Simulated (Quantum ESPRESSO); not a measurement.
# Fixed-spin-moment curve of RbMnF3, part 2 of 2

Wanted: E(M) for RbMnF3 from a parallel start.

Quantum ESPRESSO 7.5; PBE; plane waves with GBRV 1.5 PBE potentials, no spin-orbit coupling.

So far, absolute magnetization (μB): step 2 (the free run) 5.01.

## (4) Moment fixed at 1.125 μB

pw.py reads:

```python
from ase import Atoms
from ase.calculators.espresso import Espresso, EspressoProfile

atoms = Atoms(['Rb', 'Mn', 'F', 'F', 'F'],
    cell=[[4.23247214, 0.0, 0.0],
         [0.0, 4.23247214, 0.0],
         [0.0, 0.0, 4.23247214]],
    scaled_positions=[[0.0, 0.0, 0.0],
         [0.5, 0.5, 0.5],
         [0.5, 0.0, 0.5],
         [0.5, 0.5, 0.0],
         [0.0, 0.5, 0.5]],
    pbc=True,
    magmoms=[0.0, 1.125, 0.0, 0.0, 0.0])
input_data = {
    'control': {'calculation': 'scf', 'prefix': 'pwscf', 'outdir': './tmp', 'disk_io': 'nowf', 'tprnfor': True, 'tstress': True},
    'system': {'ecutwfc': 40.0, 'ecutrho': 280.0, 'nbnd': 36, 'occupations': 'smearing', 'smearing': 'fd', 'degauss': 0.00183747, 'nspin': 2, 'tot_magnetization': 1.125},
    'electrons': {'conv_thr': 1e-08, 'electron_maxstep': 150, 'mixing_beta': 0.1},
}
atoms.calc = Espresso(
    profile=EspressoProfile(command='mpirun -n 2 pw.x -nk 2', pseudo_dir='pseudo'),
    pseudopotentials={'Mn': 'mn_pbe_v1.5.uspp.F.UPF', 'F': 'f_pbe_v1.4.uspp.F.UPF', 'Rb': 'rb_pbe_v1.uspp.F.UPF'},
    input_data=input_data,
    kpts=(6, 6, 6),
    koffset=(0, 0, 0))
atoms.get_potential_energy()
energy = atoms.calc.results['free_energy']
print(f'free energy: {energy:.6f} eV')
print('site moments (muB):', atoms.get_magnetic_moments().round(3))
```

Command:

```sh
OMP_NUM_THREADS=1 python3 pw.py > pw.log
```

The program printed:

```text
     [... lines left out ...]
AssertionError: ((2, 0), 20)
(The script ended with an error from the calculator.)
--- espresso.pwo ---
Program PWSCF v.7.5 starts
     [... lines left out ...]
     number of atoms/cell      =            5
     [... lines left out ...]
     number of electrons       =        45.00 (up:  23.06, down:  21.94)
     number of Kohn-Sham states=           36
     kinetic-energy cutoff     =      40.0000  Ry
     charge density cutoff     =     280.0000  Ry
     scf convergence threshold =      1.0E-08
     [... lines left out ...]
     48 Sym. Ops., with inversion, found
     [... lines left out ...]
     number of k points=    20  Fermi-Dirac smearing, width (Ry)=  0.0018
     [... lines left out ...]
     iteration #150     ecut=    40.00 Ry     beta= 0.10
     [... lines left out ...]
     estimated scf accuracy    <       0.00002528 Ry
     total magnetization       =     1.13 Bohr mag/cell
     absolute magnetization    =     1.16 Bohr mag/cell
     [... lines left out ...]
     convergence NOT achieved after 150 iterations: stopping
[key lines of the parts left out:]
total energy              =    -410.47614196 Ry
```

Wall time 5.8 min (2 MPI ranks of Arm Neoverse V2, shared host); peak memory 0.42 GiB.

Residual by cycle:

cycle, log10 residual and a bar from the least value:
```
        1        0.9 ##############################
       15       -4.4 
       28       -4.0 ##
       42       -4.4 
       55       -3.7 ####
       69       -4.2 #
       82       -4.4 
       96       -4.3 #
      109       -4.0 ##
      123       -3.9 ###
      136       -4.4 
      150       -3.5 #####
```

No converged result was reached; the numbers in the log don't describe the system.

After 150 cycles the residual stands at 3.4e-4, against 5.1e-5 at cycle 76 and a least value of 3.9e-5.

## (5) Moment fixed at 2.25 μB

pw.py, as its differences from that of step 4:

```diff
@@ -13,6 +13,6 @@
     pbc=True,
-    magmoms=[0.0, 1.125, 0.0, 0.0, 0.0])
+    magmoms=[0.0, 2.25, 0.0, 0.0, 0.0])
 input_data = {
     'control': {'calculation': 'scf', 'prefix': 'pwscf', 'outdir': './tmp', 'disk_io': 'nowf', 'tprnfor': True, 'tstress': True},
-    'system': {'ecutwfc': 40.0, 'ecutrho': 280.0, 'nbnd': 36, 'occupations': 'smearing', 'smearing': 'fd', 'degauss': 0.00183747, 'nspin': 2, 'tot_magnetization': 1.125},
+    'system': {'ecutwfc': 40.0, 'ecutrho': 280.0, 'nbnd': 36, 'occupations': 'smearing', 'smearing': 'fd', 'degauss': 0.00183747, 'nspin': 2, 'tot_magnetization': 2.25},
     'electrons': {'conv_thr': 1e-08, 'electron_maxstep': 150, 'mixing_beta': 0.1},
```

Command:

```sh
OMP_NUM_THREADS=1 python3 pw.py > pw.log
```

The program printed:

```text
     [... lines left out ...]
free energy: -5585.372733 eV
site moments (muB): [-1.000e-03  1.968e+00  1.200e-02  1.200e-02  1.200e-02]
--- espresso.pwo ---
Program PWSCF v.7.5 starts
     [... lines left out ...]
     number of atoms/cell      =            5
     [... lines left out ...]
     number of electrons       =        45.00 (up:  23.62, down:  21.38)
     number of Kohn-Sham states=           36
     kinetic-energy cutoff     =      40.0000  Ry
     charge density cutoff     =     280.0000  Ry
     scf convergence threshold =      1.0E-08
     [... lines left out ...]
     48 Sym. Ops., with inversion, found
     [... lines left out ...]
     number of k points=    20  Fermi-Dirac smearing, width (Ry)=  0.0018
     [... lines left out ...]
     iteration # 14     ecut=    40.00 Ry     beta= 0.10
     [... lines left out ...]
     Magnetic moment per site  (integrated on atomic sphere of radius R)
     atom   1 (R=0.292)  charge=  7.3497  magn= -0.0010
     atom   2 (R=0.206)  charge= 12.3891  magn=  1.9683
     atom   3 (R=0.206)  charge=  6.6868  magn=  0.0115
     atom   4 (R=0.206)  charge=  6.6868  magn=  0.0115
     atom   5 (R=0.206)  charge=  6.6868  magn=  0.0115
     [... lines left out ...]
     the spin up/dw Fermi energies are     7.2106    8.5324 ev
!    total energy              =    -410.51735999 Ry
     estimated scf accuracy    <          2.8E-09 Ry
     smearing contrib. (-TS)   =      -0.00152724 Ry
     [... lines left out ...]
     total magnetization       =     2.25 Bohr mag/cell
     absolute magnetization    =     2.33 Bohr mag/cell
     convergence has been achieved in  14 iterations
     [... lines left out ...]
     Total force =     0.000000     Total SCF correction =     0.000000
     [... lines left out ...]
          total   stress  (Ry/bohr**3)                   (kbar)     P=      -53.12
     [... lines left out ...]
```

It took 37 s on 2 MPI ranks; peak memory 0.42 GiB.

Numbers from this step:

```
magnetization                                 : 2.25 μB
absolute magnetization                        : 2.334 μB
half the difference of the two Fermi energies : -660.9 meV
largest moment                                : 1.968 μB
```

## (6) The curve

The runs not shown differ in the target, the start and the number of states alone. The point at 5.00 μB is the free run, entered with slope zero.

The energy over the lowest by total spin moment:

```tsv
total spin moment (μB a cell)	energy over the lowest (meV a cell)
0.00	3037
2.25	2243
3.38	1385
4.50	433
5.00	0
5.62	2407
6.75	7650
```

The dE/dM by total spin moment:

```tsv
total spin moment (μB a cell)	dE/dM (meV/μB)
0.00	-0.0121
2.25	-661
3.38	-842
4.50	-870
5.00	0
5.62	4207
6.75	4921
```

The largest site moment by total spin moment:

```tsv
total spin moment (μB a cell)	largest site moment (μB)
0.00	8.7e-6
2.25	1.97
3.38	2.92
4.50	3.81
5.00	4.19
5.62	4.21
6.75	4.26
```

## (7) Outcome

- moment of the free run: 5.00 μB a cell
- energy at zero total moment: 3037 meV a cell over the lowest

In words: At zero total moment the site moments vanish, so the 3037 meV a cell is the energy of forming them. The points show one minimum alone. The free run has a whole-number moment, and the slope goes from -870 to 4207 meV/μB between its neighbours: a kink, as where a spin channel has a gap, so no stiffness is given. No converged point was had at 1.125 μB. The cell holds one seeded atom, so opposed orders, which may lie lower, cannot form in it. No Hubbard term acts here. In such compounds local and semilocal functionals without one often delocalise the d electrons, and can shrink or lose moments and miss the size, sign and order of the couplings.

[Logs and program files are shortened in this print: banners, set-up blocks, solver, clock and traceback lines can be left out without a mark of their own.]

[Logs are printed without paths, hosts, clocks, repeated set-up lines and the standing remarks that a program may print on its own settings, such as how far it seeks lower states.]

[Hosts, paths, dates, database ids (printed as entryN), source tags and the programs' standing remarks are cut or masked in the printed files.]

[Where a cell is said to come from a database of computed structures, the database is the Materials Project.]
